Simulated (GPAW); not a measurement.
**In2Cu: plasmons and their dispersion**

Aim: the loss function of In2Cu against energy and momentum transfer, as electron energy-loss or inelastic X-ray scattering sees it.

Main program and level: GPAW 26.7.0; DFT, revPBE, plane-wave PAW (GPAW data sets), scalar-relativistic, RPA, finite momentum transfer.

Most raw output is cut from this account.

### Step 1. The structure

It takes space group I4/mcm (No. 140, tetragonal). Conventional cell: a = 7.187 Å, b = 7.187 Å, c = 5.101 Å, α = 90.00°, β = 90.00°, γ = 90.00°. Nearest to In lie 2 Cu at 2.73 Å. Nearest to Cu lie 2 Cu at 2.55 Å and 4 In at 2.73 Å. Farther neighbours are not listed.

### Step 2. Ground state

First the ground state: is it a metal or has it a gap?

This step: DFT, revPBE, plane-wave PAW (GPAW data sets), scalar-relativistic, ground state (GPAW 26.7.0).

gs.py

```python
from ase import Atoms
from ase.dft.bandgap import bandgap
from gpaw import GPAW, PW, FermiDirac

atoms = Atoms(['In', 'In', 'In', 'In', 'Cu', 'Cu'],
              cell=[[-3.59326900, 3.59326900, 2.55047000],
                    [3.59326900, -3.59326900, 2.55047000],
                    [3.59326900, 3.59326900, -2.55047000]],
              scaled_positions=[[0.65287050, 0.84712950, 0.50000000],
                                [0.34712950, 0.15287050, 0.50000000],
                                [0.84712950, 0.34712950, 0.19425900],
                                [0.15287050, 0.65287050, 0.80574100],
                                [0.50000000, 0.50000000, 0.00000000],
                                [0.00000000, 0.00000000, 0.00000000]],
              pbc=[True, True, True])
atoms.calc = GPAW(mode=PW(450), xc='revPBE', kpts={'size': (6, 6, 6), 'gamma': True},
                  occupations=FermiDirac(0.05), maxiter=150, txt='gs.txt')
print('energy (eV)', atoms.get_potential_energy())
print('Fermi level (eV)', atoms.calc.get_fermi_level())
print('valence electrons', atoms.calc.get_number_of_electrons())
print('gap (eV)', bandgap(atoms.calc, output=None)[0])
print('direct gap (eV)', bandgap(atoms.calc, direct=True, output=None)[0])
atoms.calc.write('gs.gpw')
```

The run is started by

```sh
$ OMP_NUM_THREADS=1 python gs.py
```

It took 2.1 min on 1 thread of Arm Neoverse V2, shared host; peak memory 0.27 GiB.

Read-outs, printed or worked out from the files:

| Item | Value |
| --- | --- |
| energy | -15.49 eV |
| Fermi energy | 7.053 eV |
| electrons | 74 |

There are states at the Fermi level within the smearing, so the occupations stay smeared.

### Step 3. Bands for the response

At the fixed density, many empty bands are solved on the mesh of the response, since the spectrum sums over them.

This step: DFT, revPBE, plane-wave PAW (GPAW data sets), scalar-relativistic, bands at fixed density (GPAW 26.7.0).

nscf.py

```python
from ase.dft.bandgap import bandgap
from gpaw import GPAW, FermiDirac

calc = GPAW('gs.gpw').fixed_density(kpts={'size': (8, 8, 8), 'gamma': True}, nbands=86, convergence={'bands': 80},
                                    occupations=FermiDirac(0.05), txt='nscf.txt')
print('gap (eV)', bandgap(calc, output=None)[0])
print('direct gap (eV)', bandgap(calc, direct=True, output=None)[0])
print('top band over the Fermi level (eV)', min(calc.get_eigenvalues(kpt=k)[79] for k in range(len(calc.get_ibz_k_points()))) - calc.get_fermi_level())
calc.write('full.gpw', mode='all')
```

The run is started by

```sh
$ OMP_NUM_THREADS=1 python nscf.py
```

Elapsed: 12 min, on 1 thread; peak memory 0.56 GiB.

### Step 4. Loss at finite momentum

The inverse dielectric function at finite momentum is what electrons and inelastic X-rays measure.

This step: DFT, revPBE, plane-wave PAW (GPAW data sets), scalar-relativistic, RPA, finite momentum transfer (GPAW 26.7.0).

eels.py

```python
import numpy as np
from gpaw.response.df import DielectricFunction

df = DielectricFunction('full.gpw', frequencies={'type': 'nonlinear', 'domega0': 0.03, 'omega2': 8},
                        ecut=50,
                        eta=0.1,
                        nbands=80,
                        txt='df.txt')
for i, q_c in enumerate([[0.1250000000, 0.0000000000, 0.0000000000], [0.3750000000, 0.0000000000, 0.0000000000], [0.5000000000, 0.0000000000, 0.0000000000], [0.7500000000, 0.0000000000, 0.0000000000], [1.0000000000, 0.0000000000, 0.0000000000]]):
    df.get_eels_spectrum(xc='RPA', q_c=np.array(q_c), filename=f'eels_{i}.csv')
```

The run is started by

```sh
$ OMP_NUM_THREADS=1 python eels.py
```

It took 17 min on 1 thread; peak memory 0.52 GiB.

Read-outs, printed or worked out from the files:

* centre of weight of the strongest loss peak in the window: 11.84 eV

The momentum lies along (0.00, 0.58, 0.82); shown as far as the bands summed reach, 21 eV; sum at mesh points, not converged in k. Loss function −Im 1/ε(q,E) against energy loss; read off at these points:

| energy loss (eV) | q = 0.19 Å⁻¹ | q = 0.57 Å⁻¹ | q = 0.76 Å⁻¹ |
| --- | --- | --- | --- |
| 0.00 | 0 | 0 | 0 |
| 0.50 | 0.00445 | 0.00744 | 0.00921 |
| 1.00 | 0.00891 | 0.0162 | 0.0217 |
| 1.50 | 0.0102 | 0.0255 | 0.0239 |
| 2.00 | 0.0143 | 0.0340 | 0.0432 |
| 2.50 | 0.0179 | 0.0438 | 0.0473 |
| 3.00 | 0.0259 | 0.0535 | 0.0593 |
| 3.50 | 0.0332 | 0.0658 | 0.0699 |
| 4.00 | 0.0422 | 0.0737 | 0.0893 |
| 4.50 | 0.0528 | 0.0802 | 0.0960 |
| 5.00 | 0.0624 | 0.0848 | 0.110 |
| 5.50 | 0.0784 | 0.0944 | 0.121 |
| 6.00 | 0.0913 | 0.102 | 0.126 |
| 6.50 | 0.109 | 0.112 | 0.130 |
| 7.00 | 0.141 | 0.125 | 0.164 |
| 7.50 | 0.169 | 0.136 | 0.178 |
| 8.00 | 0.203 | 0.152 | 0.208 |
| 8.50 | 0.250 | 0.218 | 0.240 |
| 9.00 | 0.383 | 0.253 | 0.243 |
| 9.50 | 0.499 | 0.312 | 0.285 |
| 10.00 | 0.892 | 0.404 | 0.406 |
| 10.50 | 1.29 | 0.522 | 0.448 |
| 11.00 | 2.28 | 0.828 | 0.472 |
| 11.50 | 3.30 | 1.25 | 0.569 |
| 11.71 | 3.47 | 1.43 | 0.642 |
| 12.00 | 3.24 | 1.78 | 0.676 |
| 12.50 | 2.61 | 2.27 | 0.974 |
| 12.92 | 1.93 | 2.70 | 1.30 |
| 13.00 | 1.80 | 2.66 | 1.39 |
| 13.50 | 1.26 | 2.17 | 1.93 |
| 14.00 | 0.845 | 1.50 | 2.08 |
| 14.50 | 0.687 | 1.04 | 1.55 |
| 15.00 | 0.716 | 0.959 | 1.25 |
| 15.50 | 0.809 | 0.961 | 1.17 |
| 16.00 | 0.957 | 1.13 | 1.33 |
| 16.50 | 0.787 | 0.949 | 1.16 |
| 17.00 | 0.857 | 0.962 | 1.10 |
| 17.50 | 0.856 | 0.980 | 1.14 |
| 18.00 | 0.797 | 0.923 | 1.05 |
| 18.50 | 0.783 | 0.856 | 0.978 |
| 19.00 | 0.853 | 0.906 | 0.982 |
| 19.50 | 1.02 | 1.05 | 1.11 |
| 19.69 | 1.08 | 1.11 | 1.17 |
| 20.00 | 0.898 | 0.944 | 1.03 |
| 20.50 | 0.835 | 0.904 | 0.969 |

The loss function −Im 1/ε(q,E) (q = 0.19 Å⁻¹) has its highest peak at 11.7 eV.

### Step 5. Summary of results

- centre of weight of the strongest loss peak in the window (loss at finite momentum, q = 0.19 per Å): 11.8 eV

In words: At q = 0.19 Å⁻¹ the loss function has distinct maxima near 11.7 eV, 16.0 eV, 17.2 eV and 19.7 eV. Loss at finite momentum: the centre of weight of the main loss peak, taken over the points above half height, moves from 11.8 eV at q = 0.19 Å⁻¹ to 14.3 eV at 0.76 Å⁻¹. Heights and fine structure depend on the k-mesh and the broadening typed. The window ends at 21 eV, and stronger loss can lie above it. Besides steps told in other documents, this task had 1 step that the program refused or didn't finish; those not told in a step above aren't shown.

[Machine, clock and banner lines and Python warnings are left out of the logs.]

[Logs are printed without paths, hosts, clocks, repeated set-up lines and the standing remarks that a program may print on its own settings, such as how far it seeks lower states.]

[Hosts, paths, dates, database ids (printed as entryN), source tags and the programs' standing remarks are cut or masked in the printed files.]
